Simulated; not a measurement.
# Collinear magnetic orders of GdB2, part 2 of 2

A self-consistent run ends on one state, which hangs on the start. Several orders of GdB2 are therefore started and their energies compared.

Plane-wave spin-polarised DFT; first run at PBEsol with U = 3.6 eV on Gd f; each input names its own settings.

So far, largest site moment (μB): step 2 (run 1 (ferro +)) 7.04; step 3 (run 2 (antiferro q=(0,1/2,1/2) +−)) 6.99.

## Step 4: Run 3 (antiferro q=(0,0,1/2) +−)

Level of this step: PBEsol with U = 3.6 eV on Gd f; plane-wave spin-polarised DFT, collinear, default PAW files, self-consistent single point.

A self-consistent run from these starting moments shows which magnetic state they lead to.

The cell is doubled to 6 atoms to hold this order.

This run holds the same structure in another cell (b 6.630 → 3.315 Å, c 5.146 → 7.872 Å, α 49.9 → 90.0°, β 108.8 → 90.0°).

Contents of input.yaml:

```yaml
crystal:
  lattice:
    - [3.315, 0.0, 0.0]
    - [-1.6575, 2.8708742135, 0.0]
    - [0.0, 0.0, 7.872]
  atoms:
    - { symbol: Gd, position: [0.0, 0.0, 0.0], spin: 7.0 }
    - { symbol: Gd, position: [0.0, 0.0, 0.5], spin: -7.0 }
    - { symbol: B, position: [0.3333333333, 0.6666666667, 0.25] }
    - { symbol: B, position: [0.3333333333, 0.6666666667, 0.75] }
    - { symbol: B, position: [0.6666666667, 0.3333333333, 0.25] }
    - { symbol: B, position: [0.6666666667, 0.3333333333, 0.75] }
magnetization:
  spin_polarized: true
kpoints:
  mp_grid: { grid: [12, 12, 4] }
hamiltonian:
  xc: pbesol
  hubbard: { sites: [{ species: Gd, l: f, u_eff: 3.6 }] }
scf:
  occupations: { method: fermi_dirac, width: 0.15 }
  lower_state_search: "off"
checkpoint:
  write: ground.run
  compress: false
  write_wavefunctions: false
  write_every: 100000
```

Command:

```sh
> dft run input.yaml --threads 2 --pin off --max-ram 5120MiB --backend cpu --events-out ev --progress --plain --runs-dir out
```

Numbers of over 12 decimals in the logs are rounded to 6 here.

Output:

```text
[...]
Crystal: 6 atoms, lattice volume = 74.917 Å³
Basis set: ecut = 420 eV, 1467 PW (Γ)
Bands: 38, of which v1, the nominal top of the filled ones, is band 24 counted from 1 (23 counted from 0)
Symmetry: 24 space group operations
[...]
k-points: 57 of 576
[...]
Starting moments: Σ|m| = 14 μB on 2 of 6 sites
[...]
k-point 1 ↑: bands = [... 20 lower, 13.4688, 14.2005, 14.2005, 14.2591, 16.4563, 16.6897, 16.9521, 16.9521, ... 11 higher]
  k-point 2 ↑: bands = [... 20 lower, 13.6436, 13.9401, 13.9401, 15.0395, 15.7805, 16.6898, 17.0703, 17.0703, ... 11 higher]
  k-point 56 ↓: bands = [... 20 lower, 10.1183, 13.2092, 13.2092, 13.4946, 13.4946, 17.1722, 17.1722, 17.2166, ... 11 higher]
Occupation matrices written to <dir>
[key lines of the parts left out:]
SCF converged after 17 iterations (15 of them on 38 bands)
Magnetization: 0.0000 μB (24.0000 up, 24.0000 down)
Free energy (F): -19069.600758 eV
Fermi energy:    14.028442 eV
```

Elapsed: 16 s, on 2 threads of Arm Neoverse V1, shared host; peak memory 0.57 GiB; 32 s of CPU time.

Site moment by atom:

```csv
atom,site moment (μB)
Gd1,7.01
Gd2,-7.01
B3,0.00
B4,0.00
B5,0.00
B6,0.00
```

The run ends antiferromagnetic, with moments up to 7.01 μB, 3.85 meV an atom above the first run in free energy.

## Step 5: Start 4: antiferro q=(0,1/2,0) +−

The density is converged from the given moments; the state reached depends on that start.

The cell is doubled to 6 atoms to hold this order.

This run holds the same structure in another cell (b 3.315 → 6.630 Å, c 7.872 → 3.936 Å).

input.yaml, the sections that differ from step 4:

```yaml
crystal:
  lattice:
    - [3.315, 0.0, 0.0]
    - [-3.315, 5.741748427, 0.0]
    - [0.0, 0.0, 3.936]
  atoms:
    - { symbol: Gd, position: [0.0, 0.0, 0.0], spin: 7.0 }
    - { symbol: Gd, position: [0.0, 0.5, 0.0], spin: -7.0 }
    - { symbol: B, position: [0.3333333333, 0.3333333334, 0.5] }
    - { symbol: B, position: [0.3333333333, 0.8333333333, 0.5] }
    - { symbol: B, position: [0.6666666667, 0.1666666666, 0.5] }
    - { symbol: B, position: [0.6666666667, 0.6666666666, 0.5] }
kpoints:
  mp_grid: { grid: [12, 6, 8] }
# magnetization, hamiltonian, scf, checkpoint: as in step 4
```

Output:

```text
[...]
Crystal: 6 atoms, lattice volume = 74.917 Å³
Basis set: ecut = 420 eV, 1449 PW (Γ)
Bands: 38, of which v1, the nominal top of the filled ones, is band 24 counted from 1 (23 counted from 0)
Symmetry: 8 space group operations
[...]
k-points: 125 of 576
[...]
Starting moments: Σ|m| = 14 μB on 2 of 6 sites
[...]
k-point 1 ↑: bands = [... 20 lower, 12.4791, 13.1592, 13.4878, 13.5701, 14.3057, 16.2437, 17.0381, 17.2964, ... 11 higher]
  k-point 2 ↑: bands = [... 20 lower, 12.8319, 12.9815, 13.7891, 13.8210, 15.3774, 16.3041, 17.0549, 17.2390, ... 11 higher]
  k-point 124 ↓: bands = [... 20 lower, 11.3220, 12.8472, 12.9473, 13.3254, 13.5361, 17.1787, 17.3639, 17.3728, ... 11 higher]
Occupation matrices written to <dir>
[key lines of the parts left out:]
SCF converged after 14 iterations (12 of them on 38 bands)
Magnetization: -0.0000 μB (24.0000 up, 24.0000 down)
Free energy (F): -19069.600401 eV
Fermi energy:    14.019987 eV
```

Wall time 63 s (2 threads); peak memory 0.92 GiB; 2.1 min of CPU time.

The run ends antiferromagnetic, with moments up to 6.99 μB, 3.91 meV an atom above the first run in free energy.

## Step 6: Energies of the orders

Lowest of the starts tried; no proof of the ground state. Ranking, by row:

```csv
typed order,final state,order kept,energy over the lowest (meV an atom),energy (meV a magnetic atom),largest moment (μB),net moment (μB a cell),atoms
ferro +,ferromagnetic,yes,0,0,7.039,7.282,3
"antiferro q=(0,0,1/2) +-",antiferromagnetic,yes,3.847,11.54,7.006,0,6
"antiferro q=(0,1/2,0) +-",antiferromagnetic,yes,3.907,11.72,6.995,0,6
"antiferro q=(0,1/2,1/2) +-",antiferromagnetic,yes,4.187,12.56,6.993,0,6
```

## Step 7: Against a Heisenberg model

Couplings from a run on the lowest state (constrained moments), the nearest shells, then any above a tenth of the largest J:

```csv
pair,distance (Å),mean J (meV),range within the shell (meV)
Gd–Gd,3.31,0.693,0
Gd–Gd,3.94,0.515,0
Gd–Gd,5.15,0.146,0
Gd–Gd,5.74,-0.0125,0
Gd–Gd,6.63,-0.0534,0
Gd–Gd,6.96,0.297,0
Gd–Gd,7.71,0.0610,0
Gd–Gd,7.87,0.0236,0
```

With E = −Σ J e·e over ordered pairs, summed pair by pair out to 11.81 Å, the orders cost (meV a magnetic atom):

```csv
typed order,self-consistent,from the couplings
ferro +,0.0,0.0
"antiferro q=(0,0,1/2) +-",11.5,11.4
"antiferro q=(0,1/2,0) +-",11.7,12.0
"antiferro q=(0,1/2,1/2) +-",12.6,12.9
```

## Step 8: Summary of results

| Property | Result |
| --- | --- |
| lowest state found | ferromagnetic (typed ferro +) |
| largest site moment in that state | 7.04 μB |
| net moment a cell in that state | 7.28 μB |
| next state | antiferromagnetic, 11.5 meV a magnetic atom higher |

Of the runs that finished, the ferromagnetic state from the start «ferro +» lies lowest, with moments up to 7.04 μB, 12 meV a magnetic atom below the next, an antiferromagnetic state. The moments on Gd change by no more than 1 % between the orders, so they keep their size. The couplings rank the orders as the self-consistent runs do; the largest miss is 0.318 meV, on an order at 12.6 meV. These are free energies at a smearing of 0.15 eV; extrapolated to zero width the step to the next state is 13.7 meV a magnetic atom.

What this leaves open: The k meshes of the cells are not all equivalent, which blurs small differences. Only free energies at a smearing of 0.15 eV are compared; with states at the Fermi level the differences shift at zero width. Only 4 distinct collinear end states were compared; further patterns, canted and longer-period orders are not in the ranking. The cell is a database entry; whether it is the phase that this substance takes at low temperature was not checked, so the results belong to this structure alone. The program's own search for lower states was off in the run that this rests on. The 4f shell is half filled, so it carries no orbital moment to first order.

[Logs and program files are shortened in this print: banners, set-up blocks, solver, clock and traceback lines can be left out without a mark of their own.]

[Logs are printed without paths, hosts, clocks, repeated set-up lines and the standing remarks that a program may print on its own settings, such as how far it seeks lower states.]

[Hosts, paths, dates, database ids (printed as entryN), source tags and the programs' standing remarks are cut or masked in the printed files.]

[Where a cell is said to come from a database of computed structures, the database is the Materials Project.]
